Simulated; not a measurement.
# V_Ce in CeO2 (Fm-3m), charge −3

One charge state (−3) of a vacancy in CeO2 (Fm-3m), run in a cell of 81 host atoms with 1 Ce taken out.

Main program and level: unnamed code; plane-wave PAW DFT, PBEsol+U (5 eV); relaxation and single points of a defect supercell at fixed charge in a uniform background.

In doubt: a part-filled 4f shell, where there is one, can sit in one of many states, so energies may not be the lowest and differences between runs may mislead; derivatives with an open 4f shell can jump between states, which bears on forces and vibrations.

### Step 1. The starting structure

The cell holds 80 atoms: 26 Ce and 54 O. Cell: a = 11.485 Å, b = 11.485 Å, c = 11.485 Å, α = 60.0°, β = 60.0°, γ = 60.0°. It derives from CeO2 (space group Fm-3m). Nearest the centre at fractional (0.667, 0.333, 0.667): O60 at 2.34 Å, O33 at 2.34 Å, O36 at 2.34 Å, O44 at 2.34 Å, O68 at 2.34 Å, O42 at 2.34 Å, O70 at 2.34 Å, O62 at 2.34 Å. The cell carries charge −3.

Coordinates:

```xyz
80
Lattice="0.0000 8.1214 8.1214 8.1214 0.0000 8.1214 8.1214 8.1214 0.0000" Properties=species:S:1:pos:R:3 pbc="T T T"
Ce    0.0000    0.0000    0.0000
O     1.3536    1.3536    1.3536
O     4.0607    4.0607    4.0607
Ce    2.7071    2.7071    0.0000
O     4.0607    4.0607    1.3536
O     6.7678    6.7678    4.0607
Ce    5.4143    5.4143    0.0000
O     6.7678    6.7678    1.3536
O     9.4750    9.4750    4.0607
Ce    2.7071    0.0000    2.7071
O     4.0607    1.3536    4.0607
O     6.7678    4.0607    6.7678
Ce    5.4143    2.7071    2.7071
O     6.7678    4.0607    4.0607
O     9.4750    6.7678    6.7678
Ce    8.1214    5.4143    2.7071
O     9.4750    6.7678    4.0607
O    12.1821    9.4750    6.7678
Ce    5.4143    0.0000    5.4143
O     6.7678    1.3536    6.7678
O     9.4750    4.0607    9.4750
Ce    8.1214    2.7071    5.4143
O     9.4750    4.0607    6.7678
O    12.1821    6.7678    9.4750
Ce   10.8286    5.4143    5.4143
O    12.1821    6.7678    6.7678
O    14.8893    9.4750    9.4750
Ce    0.0000    2.7071    2.7071
O     1.3536    4.0607    4.0607
O     4.0607    6.7678    6.7678
Ce    2.7071    5.4143    2.7071
O     4.0607    6.7678    4.0607
O     6.7678    9.4750    6.7678
Ce    5.4143    8.1214    2.7071
O     6.7678    9.4750    4.0607
O     9.4750   12.1821    6.7678
Ce    2.7071    2.7071    5.4143
O     4.0607    4.0607    6.7678
O     6.7678    6.7678    9.4750
Ce    5.4143    5.4143    5.4143
O     6.7678    6.7678    6.7678
O     9.4750    9.4750    9.4750
Ce    8.1214    8.1214    5.4143
O     9.4750    9.4750    6.7678
O    12.1821   12.1821    9.4750
Ce    5.4143    2.7071    8.1214
O     6.7678    4.0607    9.4750
O     9.4750    6.7678   12.1821
Ce    8.1214    5.4143    8.1214
O     9.4750    6.7678    9.4750
O    12.1821    9.4750   12.1821
Ce   10.8286    8.1214    8.1214
O    12.1821    9.4750    9.4750
O    14.8893   12.1821   12.1821
Ce    0.0000    5.4143    5.4143
O     1.3536    6.7678    6.7678
O     4.0607    9.4750    9.4750
Ce    2.7071    8.1214    5.4143
O     4.0607    9.4750    6.7678
O     6.7678   12.1821    9.4750
Ce    5.4143   10.8286    5.4143
O     6.7678   12.1821    6.7678
O     9.4750   14.8893    9.4750
Ce    2.7071    5.4143    8.1214
O     4.0607    6.7678    9.4750
O     6.7678    9.4750   12.1821
Ce    5.4143    8.1214    8.1214
O     6.7678    9.4750    9.4750
O     9.4750   12.1821   12.1821
O     9.4750   12.1821    9.4750
O    12.1821   14.8893   12.1821
Ce    5.4143    5.4143   10.8286
O     6.7678    6.7678   12.1821
O     9.4750    9.4750   14.8893
Ce    8.1214    8.1214   10.8286
O     9.4750    9.4750   12.1821
O    12.1821   12.1821   14.8893
Ce   10.8286   10.8286   10.8286
O    12.1821   12.1821   12.1821
O    14.8893   14.8893   14.8893
```

Screening for the image-charge correction: ε∞ = 6.59, ε0 = 24.95, computed on the host (DFPT, PBEsol+U).

The cell's shortest repeat is 11.5 Å.

The total moment is held at 1 μB.

### Step 2. Relaxation, PBEsol+U (5 eV)

Each atom starts 0.05 Å or so off its site in a random direction: a symmetric start keeps its symmetry, and would miss off-centre moves and Jahn–Teller distortions. Forces are taken at the zone centre alone. The cell holds 3 electrons more than the neutral one, with a uniform background that keeps it neutral on the whole. The electron count is odd, so at least one spin is unpaired; this run locks the moment at 1 μB.

The input, qm3_M1.relax/input.yaml:

```yaml
crystal:
  lattice:
    - [0.0, 2.70713888, 2.70713888]
    - [2.70713888, 0.0, 2.70713888]
    - [2.70713888, 2.70713888, 0.0]
  atoms:
    - { symbol: Ce, position: [0.0, 0.0, 0.0] }
    - { symbol: O, position: [0.25, 0.25, 0.25] }
    - { symbol: O, position: [0.75, 0.75, 0.75] }
  supercell: [3, 3, 3]
  defects: [{ vacancy: 69 }]
total_charge: -3
basis:
  ecutwfc: 420
  xc_grid: 2
hamiltonian:
  xc: pbesol
  hubbard:
    sites: [{ species: Ce, l: f, u_eff: 5.0 }]
    projectors: ortho-atomic
  pseudopotentials: { kind: paw, paw: { folder: soft_1 }, xc_functional: pbe }
kpoints:
  mp_grid: { grid: [1, 1, 1] }
magnetization:
  spin_polarized: true
  initial_magnetization: 1
  spin_locking: { lock_magnetization: hard }
scf:
  occupations: { method: fixed }
  max_iter: 80
output:
  forces: true
  charged_corrections:
    epsilon: 6.59
    static_epsilon: 24.95
    defect_position: [0.666667, 0.333333, 0.666667]
relax:
  f_tol: 0.02
  max_steps: 60
  random_displacement: { amplitude: 0.05, seed: 278 }
checkpoint:
  write: "../qm3_M1.relax.run"
  compress: false
  write_wavefunctions: true
  write_every: 100000
```

Started as:

```bash
$ dft run input.yaml --threads 4 --pin off --max-ram 17899MiB --backend cpu --events-out ev --progress --plain --runs-dir out
```

Numbers of over 12 decimals in the logs are rounded to 6 here.

The log of the run:

```text
[... repeated set-up lines and file paths are left out, and long positions are rounded to six places ...]
Engine: dft, aarch64-unknown-linux-gnu
Pseudopotentials: kind: paw
Pseudopotential: Ce, paw, valence charge 12, recommended cutoff 420 eV (normal), soft_1/Ce.paw
Pseudopotential: O, paw, valence charge 6, recommended cutoff 420 eV (normal), soft_1/O.paw
Functional definition: PBEsol
  exchange = pbesol_x
  correlation = pbesol_c
Crystal: 80 atoms, lattice volume = 1071.335 Å³
Basis set: ecut = 420 eV, 20875 PW (Γ), exchange–correlation on 160×160×160 points (8 copies of the dense FFT grid, shifted against one another)
Bands: 400, of which v1, the nominal top of the filled ones, is band 320 counted from 1 (319 counted from 0)
Symmetry: 1 space group operations
k-points: 1
Non-local potential: Ce, projectors of the file, l = 0: 3, l = 1: 2, l = 2: 2, l = 3: 3
Non-local potential: O, projectors of the file, l = 0: 2, l = 1: 2, l = 2: 1
PAW form: soft (Blöchl's): semilocal exchange-correlation on the pseudo side does not see the compensation charge
PAW frozen core: Ce, regenerated for the run's functional, and the local potential with it (the file was generated under x = pbe(κ = 0.804, μ = 0.219515), c = pbe(β = 0.066725))
PAW frozen core: O, regenerated for the run's functional, and the local potential with it (the file was generated under x = pbe(κ = 0.804, μ = 0.219515), c = pbe(β = 0.066725))
PAW one-centre angular grid: Ce, 590 points (default); XC on 64 Gauss nodes
PAW one-centre angular grid: O, 110 points (default); XC on 64 Gauss nodes
Initial density: superposition of atomic densities (chi_scale 0.1, normalization cell, long waves kept (reshape's long-wave potential 0.36 eV rms))
Starting moments: Σ|m| = 1 μB on 80 of 80 sites
Initial wavefunctions: pseudopotential atomic-orbital guess
Functional: x = pbesol(κ = 0.804, μ = 0.123457), c = pbesol(β = 0.046)
SCF iter   1: F=—  HF=-198949.855059 eV  |F-HF|=—  |Δ(HF+E_count)|=         —  Δρ=4.10e-2 (↑3.87e-2 ↓4.10e-2)  dr2=5.42e1  dr2_m=1.51e-1  M=1.000 μB ∫|m|=1.065 μB  β_m=0.30  ethr=3.10e-3  ⟨swp⟩=4.0  Hψ=2840  notcnv=0  defer=86
preconditioner: auto → Resta (q_TF=auto, 2.503 Å⁻¹)  ε∞=6.5  [insulator: Δε(μ)=0.259 eV  Ē_g=11.741 eV  n_scr=282 (ndim 8)  ℏωp=27.5 eV  f_vac=0.002  ε∞_Penn≈6.5]
spin=Collinear: Resta preconditioning applied to the charge; magnetization (m = ρ↑ − ρ↓) channel mixes plain (no charge-response kernel on spin).
SCF iter   2: F=—  HF=-198940.157958 eV  |F-HF|=—  |Δ(HF+E_count)|=    9.70e0  Δρ=2.47e-2 (↑2.40e-2 ↓2.47e-2)  dr2=1.68e1  dr2_m=8.11e-2  M=1.000 μB ∫|m|=1.092 μB  β_m=0.44  ethr=3.10e-3  ⟨swp⟩=6.5  Hψ=1943  notcnv=0  defer=126
SCF iter   3: F=—  HF=-198937.641076 eV  |F-HF|=—  |Δ(HF+E_count)|=    2.52e0  Δρ=1.28e-2 (↑9.40e-3 ↓1.28e-2)  dr2=6.92e0  dr2_m=1.16e-1  M=1.000 μB ∫|m|=1.312 μB  β_m=0.52  ethr=2.63e-3  ⟨swp⟩=4.5  Hψ=1447  notcnv=0  defer=132
SCF iter   4: F=—  HF=-198937.613926 eV  |F-HF|=—  |Δ(HF+E_count)|=   2.71e-2  Δρ=1.41e-2 (↑8.17e-3 ↓1.41e-2)  dr2=6.07e0  dr2_m=2.01e-1  M=1.000 μB ∫|m|=1.271 μB  β_m=0.48  ethr=1.08e-3  ⟨swp⟩=4.0  Hψ=1413  notcnv=0  defer=126
SCF iter   5: F=—  HF=-198937.115748 eV  |F-HF|=—  |Δ(HF+E_count)|=   4.98e-1  Δρ=7.54e-3 (↑3.84e-3 ↓7.54e-3)  dr2=1.71e0  dr2_m=7.34e-2  M=1.000 μB ∫|m|=1.263 μB  β_m=0.48  ethr=9.50e-4  ⟨swp⟩=3.0  Hψ=1261  notcnv=0  defer=154
SCF iter   6: F=—  HF=-198937.079153 eV  |F-HF|=—  |Δ(HF+E_count)|=   3.66e-2  Δρ=8.82e-3 (↑2.79e-3 ↓8.82e-3)  dr2=1.63e0  dr2_m=1.37e-1  M=1.000 μB ∫|m|=1.311 μB  β_m=0.40  ethr=2.68e-4  ⟨swp⟩=4.0  Hψ=1640  notcnv=0  defer=152
SCF iter   7: F=—  HF=-198937.005451 eV  |F-HF|=—  |Δ(HF+E_count)|=   7.37e-2  Δρ=4.92e-3 (↑1.99e-3 ↓4.92e-3)  dr2=5.26e-1  dr2_m=4.44e-2  M=1.000 μB ∫|m|=1.310 μB  β_m=0.37  ethr=2.55e-4  ⟨swp⟩=3.0  Hψ=925  notcnv=0  defer=151
SCF iter   8: F=—  HF=-198937.001698 eV  |F-HF|=—  |Δ(HF+E_count)|=   3.75e-3  Δρ=1.90e-3 (↑1.08e-3 ↓1.90e-3)  dr2=6.73e-2  dr2_m=8.10e-3  M=1.000 μB ∫|m|=1.324 μB  β_m=0.52  ethr=8.24e-5  ⟨swp⟩=4.0  Hψ=935  notcnv=0  defer=156
SCF iter   9: F=—  HF=-198937.032585 eV  |F-HF|=—  |Δ(HF+E_count)|=   3.09e-2  Δρ=1.75e-3 (↑8.50e-4 ↓1.75e-3)  dr2=7.14e-2  dr2_m=5.63e-3  M=1.000 μB ∫|m|=1.337 μB  β_m=0.49  ethr=1.05e-5  ⟨swp⟩=5.0  Hψ=1196  notcnv=0  defer=157
SCF iter  10: F=—  HF=-198937.045693 eV  |F-HF|=—  |Δ(HF+E_count)|=   1.31e-2  Δρ=2.84e-3 (↑5.16e-4 ↓2.84e-3)  dr2=1.43e-1  dr2_m=1.75e-2  M=1.000 μB ∫|m|=1.359 μB  β_m=0.40  ethr=1.05e-5  ⟨swp⟩=5.0  Hψ=1038  notcnv=0  defer=157
SCF iter  11: F=—  HF=-198937.045704 eV  |F-HF|=—  |Δ(HF+E_count)|=   1.11e-5  Δρ=1.24e-3 (↑4.34e-4 ↓1.24e-3)  dr2=3.17e-2  dr2_m=2.62e-3  M=1.000 μB ∫|m|=1.360 μB  β_m=0.31  ethr=1.05e-5  ⟨swp⟩=4.0  Hψ=771  notcnv=0  defer=157
SCF iter  12: F=—  HF=-198937.044650 eV  |F-HF|=—  |Δ(HF+E_count)|=   1.05e-3  Δρ=4.38e-4 (↑2.26e-4 ↓4.38e-4)  dr2=4.25e-3  dr2_m=3.07e-4  M=1.000 μB ∫|m|=1.360 μB  β_m=0.30  ethr=4.97e-6  ⟨swp⟩=2.5  Hψ=907  notcnv=0  defer=157
SCF iter  13: F=—  HF=-198937.047421 eV  |F-HF|=—  |Δ(HF+E_count)|=   2.77e-3  Δρ=2.35e-4 (↑1.40e-4 ↓2.35e-4)  dr2=1.11e-3  dr2_m=9.10e-5  M=1.000 μB ∫|m|=1.363 μB  β_m=0.36  ethr=6.66e-7  ⟨swp⟩=2.0  Hψ=1055  notcnv=0  defer=157
SCF iter  14: F=—  HF=-198937.048007 eV  |F-HF|=—  |Δ(HF+E_count)|=   5.85e-4  Δρ=1.51e-4 (↑8.50e-5 ↓1.51e-4)  dr2=4.16e-4  dr2_m=4.37e-5  M=1.000 μB ∫|m|=1.364 μB  β_m=0.45  ethr=1.74e-7  ⟨swp⟩=2.0  Hψ=1004  notcnv=0  defer=157
SCF iter  15: F=—  HF=-198937.048461 eV  |F-HF|=—  |Δ(HF+E_count)|=   4.55e-4  Δρ=1.06e-4 (↑3.90e-5 ↓1.06e-4)  dr2=2.19e-4  dr2_m=2.36e-5  M=1.000 μB ∫|m|=1.366 μB  β_m=0.45  ethr=6.51e-8  ⟨swp⟩=2.5  Hψ=1202  notcnv=0  defer=157
SCF iter  16: F=—  HF=-198937.048564 eV  |F-HF|=—  |Δ(HF+E_count)|=   1.03e-4  Δρ=9.76e-5 (↑2.22e-5 ↓9.76e-5)  dr2=1.76e-4  dr2_m=2.03e-5  M=1.000 μB ∫|m|=1.366 μB  β_m=0.42  ethr=3.42e-8  ⟨swp⟩=2.0  Hψ=1012  notcnv=0  defer=157
SCF iter  17: F=—  HF=-198937.048580 eV  |F-HF|=—  |Δ(HF+E_count)|=   1.62e-5  Δρ=1.21e-4 (↑1.93e-5 ↓1.21e-4)  dr2=2.57e-4  dr2_m=3.29e-5  M=1.000 μB ∫|m|=1.366 μB  β_m=0.31  ethr=2.75e-8  ⟨swp⟩=2.0  Hψ=772  notcnv=0  defer=157
SCF iter  18: F=—  HF=-198937.048584 eV  |F-HF|=—  |Δ(HF+E_count)|=   3.27e-6  Δρ=4.91e-5 (↑1.28e-5 ↓4.91e-5)  dr2=4.69e-5  dr2_m=5.20e-6  M=1.000 μB ∫|m|=1.366 μB  β_m=0.48  ethr=2.75e-8  ⟨swp⟩=2.0  Hψ=689  notcnv=0  defer=157
SCF iter  19: F=—  HF=-198937.048594 eV  |F-HF|=—  |Δ(HF+E_count)|=   1.07e-5  Δρ=7.38e-5 (↑1.44e-5 ↓7.38e-5)  dr2=1.03e-4  dr2_m=1.15e-5  M=1.000 μB ∫|m|=1.367 μB  β_m=0.34  ethr=7.34e-9  ⟨swp⟩=2.0  Hψ=977  notcnv=0  defer=157
[...]
SCF 1 converged in 23 iterations: F = -198937.048598 eV  dr2 = 5.05e-7
  greatest PAW one-centre occupation: 0.984 electrons in one spin orbital (limit 2), on the Ce atom at site 24 (counted from 0), in its partial waves of l = 0
relax step   1: F+E_penalty+E_count = -198937.04859816 eV  Δ(F+E_penalty+E_count) = +0.000e0 eV  max|allowed force component| = 2.314e0 eV/Å  Δτ_max = 0.0000 Å  (23 SCF iters, dr2 threshold 1.00e-5 eV, accepted)
[... the SCF cycles and remarks between the steps are left out from here to the last step ...]
relax step   2: F+E_penalty+E_count = -198939.34285783 eV  Δ(F+E_penalty+E_count) = -2.294e0 eV  max|allowed force component| = 1.389e0 eV/Å  Δτ_max = 0.1948 Å  (14 SCF iters, dr2 threshold 1.00e-4 eV, accepted)
relax step   3: F+E_penalty+E_count = -198939.93392194 eV  Δ(F+E_penalty+E_count) = -5.911e-1 eV  max|allowed force component| = 1.760e-1 eV/Å  Δτ_max = 0.0903 Å  (13 SCF iters, dr2 threshold 1.00e-4 eV, accepted)
relax step   4: F+E_penalty+E_count = -198939.96550718 eV  Δ(F+E_penalty+E_count) = -3.159e-2 eV  max|allowed force component| = 1.216e-1 eV/Å  Δτ_max = 0.0658 Å  (16 SCF iters, dr2 threshold 1.94e-6 eV, accepted)
relax step   5: F+E_penalty+E_count = -198939.97145412 eV  Δ(F+E_penalty+E_count) = -5.947e-3 eV  max|allowed force component| = 1.206e-2 eV/Å  Δτ_max = 0.0229 Å  (15 SCF iters, dr2 threshold 9.25e-7 eV, accepted)
iter 1 solved again at ethr=5.05e-12 eV; its pass at ethr=3.10e-3 eV (dr2=3.22e-8 eV) is discarded
SCF iter   1: F=—  HF=-198939.971454 eV  |F-HF|=—  |Δ(HF+E_count)|=         —  Δρ=8.48e-7 (↑5.92e-7 ↓8.48e-7)  dr2=3.23e-8  dr2_m=8.66e-10  M=1.000 μB ∫|m|=1.321 μB  β_m=0.30  ethr=5.05e-12  ⟨swp⟩=1.0  Hψ=1946  notcnv=0  defer=155
iter 2 did not close the SCF: its close was put off for a magnetic moment that had not settled (scf_convergence_deferred on its scf_iter line)
SCF iter   2: F=-198939.971454 eV  HF=-198939.971454 eV  |F-HF|=1.37e-9  |Δ(HF+E_count)|=   7.51e-9  Δρ=1.40e-6 (↑4.21e-7 ↓1.40e-6)  dr2=3.30e-8  dr2_m=4.59e-9  M=1.000 μB ∫|m|=1.321 μB  β_m=0.29  ethr=5.05e-12  ⟨swp⟩=3.0  Hψ=1696  notcnv=0
SCF iter   3: F=-198939.971454 eV  HF=-198939.971454 eV  |F-HF|=4.13e-9  |Δ(HF+E_count)|=   3.73e-9  Δρ=6.48e-7 (↑4.43e-7 ↓6.48e-7)  dr2=2.08e-8  dr2_m=4.77e-10  M=1.000 μB ∫|m|=1.321 μB  ethr=5.05e-12  ⟨swp⟩=2.0  Hψ=1763  notcnv=0
SCF 6 converged in 3 iterations: F = -198939.971454 eV  dr2 = 2.08e-8
relax step   6: F+E_penalty+E_count = -198939.97145412 eV  Δ(F+E_penalty+E_count) = -5.821e-9 eV  max|allowed force component| = 1.206e-2 eV/Å  Δτ_max = 0.0000 Å  (3 SCF iters, accepted)
NSCF: frozen V_eff on 1 k-points
the band table was solved once a step of the walk had ended and its energy, with any forces and stress, was formed, with the checks that follow a solve (3238 applications of the Hamiltonian). They found nothing against the state; [...]
SCF converged after 3 iterations
Magnetization: 1.0000 μB (320.0000 up, 319.0000 down)
Absolute magnetization: 1.3358 μB (∫|ρ↑−ρ↓|, with the PAW one-centre terms)
Spin contamination: 0.0058 ħ² per cell (⟨S²⟩ above its minimum at these occupations)
Per-site moments (μB) at R_I (Å): [(-0.000305505, 0.956018), (-1.783610915129713e-5, 0.963330), (0.00896245, 0.965619), [... 77 left out ...]
Free energy (F): -198939.971454 eV
Harris-Foulkes:  -198939.971454 eV  (|F-HF|=4.13e-9)
Internal energy: -198939.971454 eV  (E = F + TS)
E sigma→0 (E₀):  -198939.971454 eV
Fermi energy:    10.536992 (↑ 10.406546, ↓ 10.536992) eV
--- Per-component energies (eV) ---
  E_band       = 214.190086
  E_kinetic    = 15516.235163
  E_local      = -26181.279933  (includes V_loc(G=0)·N_el)
  E_nonlocal   = 5174.662941
  E_hartree    = 9791.168226
  E_xc         = -7778.822670
  E_vxc        = -9584.120124  (∫ρ·V_xc dr)
  E_hubbard    = 46.804831  (on-site DFT+U / exact-exchange correction)
  E_vhub       = 42.651552  (the Hubbard potential's part of the band-sum identity)
  E_paw        = -150904.030129  (= ΣΔE_a)
  E_vpaw       = -4336.335548  (= ΣTr[D̂ρ^β])
  E_aug_tail   = 0.041562  (compensation charges beyond the density's cutoff)
  E_ewald      = -44612.529081
  E_core_change = 7.777637  (= ΣΔE_core)
  E_smearing   = -0.000000  (= −TS)
  E_closure    = -0.000000  (closes the sum)
  E_deformation_potential = -64.564033  (in the stress; not in F)
  Σ components = -198939.971454   (vs F -198939.971454, Δ=0.00e0)
--- Forces (eV/Å), atoms counted from 1 ---
  atom   1  Ce    -0.00149883     0.01152673     0.00487635
  atom   2  O     -0.00093973    -0.00068251    -0.00129245
  [... 30 atoms left out ...]
  atom  33  O      0.00048944     0.00003698     0.00002740
  [... 2 atoms left out ...]
  atom  36  O     -0.00035299    -0.00030764     0.00189532
  [... 5 atoms left out ...]
  atom  42  O     -0.00372559     0.00443756    -0.00066031
  [... 1 atom left out ...]
  atom  44  O      0.00080670    -0.00116631    -0.00183763
  [... 15 atoms left out ...]
  atom  60  O      0.00218175    -0.00065580     0.00160004
  [... 1 atom left out ...]
  atom  62  O     -0.00011267     0.00020689     0.00094538
  [... 1 atom left out ...]
  atom  64  Ce     0.00707155     0.00540026     0.00769154
  [... 3 atoms left out ...]
  atom  68  O      0.00199167     0.00135628    -0.00211081
  [... 1 atom left out ...]
  atom  70  O     -0.00413626    -0.00338335    -0.00232004
  [... 7 atoms left out ...]
  atom  78  Ce     0.01020075    -0.00308913     0.00647492
  [... 2 atoms left out ...]
  max |Σ_I F_I| component: 1.43e-4 eV/Å
--- Charged-cell corrections in eV (Makov–Payne, q = -3.000 e, ε = 24.950) ---
  F (periodic)     = -198939.971454  (uncorrected; the corrections below are reported, never added to it)
  E_corr1          = +0.733092  (monopole, q²α_M/2εL)
  F Makov-Payne    = -198939.238363  (F + E_corr1; no measured alignment; for a localised charge, not one spread in a band: unchecked)
  no potential alignment in this run, which stands beside a crystal: run the host's input off dft write-host-input, and read the two finished runs by dft place-levels (neither reads a slab, a wire or a sheet, whose cell leaves a vacuum)
--- Band table (eV) ---
  k-point 0 ↑: bands = ["-23.0775", "-22.9843", "-22.9475", "-22.9474", [... 392 left out ...] "13.1482", "13.1504", "13.1504", "13.1506"]
  k-point 0 ↓: bands = ["-23.0783", "-22.9839", "-22.9482", "-22.9481", [... 392 left out ...] "13.1383", "13.1436", "13.1436", "13.1471"]
Occupation matrices written to <dir>
--- The result so far, ahead of a search for a lower minimum behind the relaxation; the run's own can be another ---
--- Relaxed structure (6 steps of the walk, 6 accepted, 0 SCFs on fresh bases) ---
  F+E_penalty+E_count = -198939.97145412 eV   max|allowed force component| = 1.206e-2 eV/Å
  atoms:
    - { symbol: Ce, position: [0.000339, -0.000231, 0.000384] }
    - { symbol: O, position: [0.083784, 0.082369, 0.083641] }
    [... 30 atoms left out ...]
    - { symbol: O, position: [0.576609, 0.243563, 0.576650] }
    [... 2 atoms left out ...]
    - { symbol: O, position: [0.576448, 0.243389, 0.936986] }
    [... 5 atoms left out ...]
    - { symbol: O, position: [0.576342, 0.604054, 0.576455] }
    [... 1 atom left out ...]
    - { symbol: O, position: [0.397178, 0.423325, 0.756377] }
    [... 15 atoms left out ...]
    - { symbol: O, position: [0.937809, 0.243080, 0.576230] }
    [... 1 atom left out ...]
    - { symbol: O, position: [0.756672, 0.062939, 0.756848] }
    [... 1 atom left out ...]
    - { symbol: Ce, position: [0.666720, 0.333666, -0.003283] }
    [... 3 atoms left out ...]
    - { symbol: O, position: [0.756749, 0.423786, 0.395893] }
    [... 1 atom left out ...]
    - { symbol: O, position: [0.756902, 0.423995, 0.757100] }
    [... 7 atoms left out ...]
    - { symbol: Ce, position: [0.666748, 0.663571, 0.666756] }
    [... 82 atoms left out ...]
```

The job ended after 5.4 min (4 threads of Arm Neoverse V2, shared host; peak memory 2.8 GiB).

Relaxation path:

| step | energy less that of the first step (eV) | largest force component (eV/Å) |
| --- | --- | --- |
| 1 | 0.0000 | 2.3143 |
| 2 | -2.2943 | 1.3886 |
| 3 | -2.8853 | 0.1760 |
| 4 | -2.9169 | 0.1216 |
| 5 | -2.9229 | 0.0121 |
| 6 | -2.9229 | 0.0121 |

The atoms that moved most (Å, from the sites as typed, ahead of the random displacement):

| atom | dx | dy | dz | length |
| --- | --- | --- | --- | --- |
| O70 | 0.116 | 0.114 | 0.114 | 0.199 |
| O60 | -0.115 | 0.115 | 0.114 | 0.198 |
| O68 | -0.112 | -0.113 | 0.111 | 0.194 |
| O62 | -0.111 | 0.111 | -0.113 | 0.193 |
| O42 | 0.111 | -0.112 | 0.110 | 0.192 |
| O36 | 0.110 | 0.110 | -0.111 | 0.191 |
| O33 | -0.108 | -0.108 | -0.108 | 0.187 |
| O44 | 0.105 | -0.106 | -0.106 | 0.183 |

The largest force component ends at 0.0121 eV/Å, within the tolerance of 0.02 eV/Å. The energy fell by 2.92 eV, counted from the randomly displaced start.

Neighbours of the ideal centre at the end:

| atom | distance (Å) |
| --- | --- |
| O44 | 2.527 |
| O33 | 2.531 |
| O36 | 2.535 |
| O62 | 2.536 |
| O42 | 2.539 |
| O68 | 2.539 |
| O60 | 2.543 |
| O70 | 2.544 |

(Continued in part 2 of 2.)

[Logs are printed without paths, hosts, clocks, repeated set-up lines and the standing remarks that a program may print on its own settings, such as how far it seeks lower states.]

[Hosts, paths, dates, database ids (printed as entryN), source tags and the programs' standing remarks are cut or masked in the printed files.]

[A defect's name tells the site on which it was built; relaxed atoms can leave that site.]

[For some hosts the program warned that the k-mesh of the response run may be too coarse for force constants and the static dielectric constant; such warnings are not shown here.]
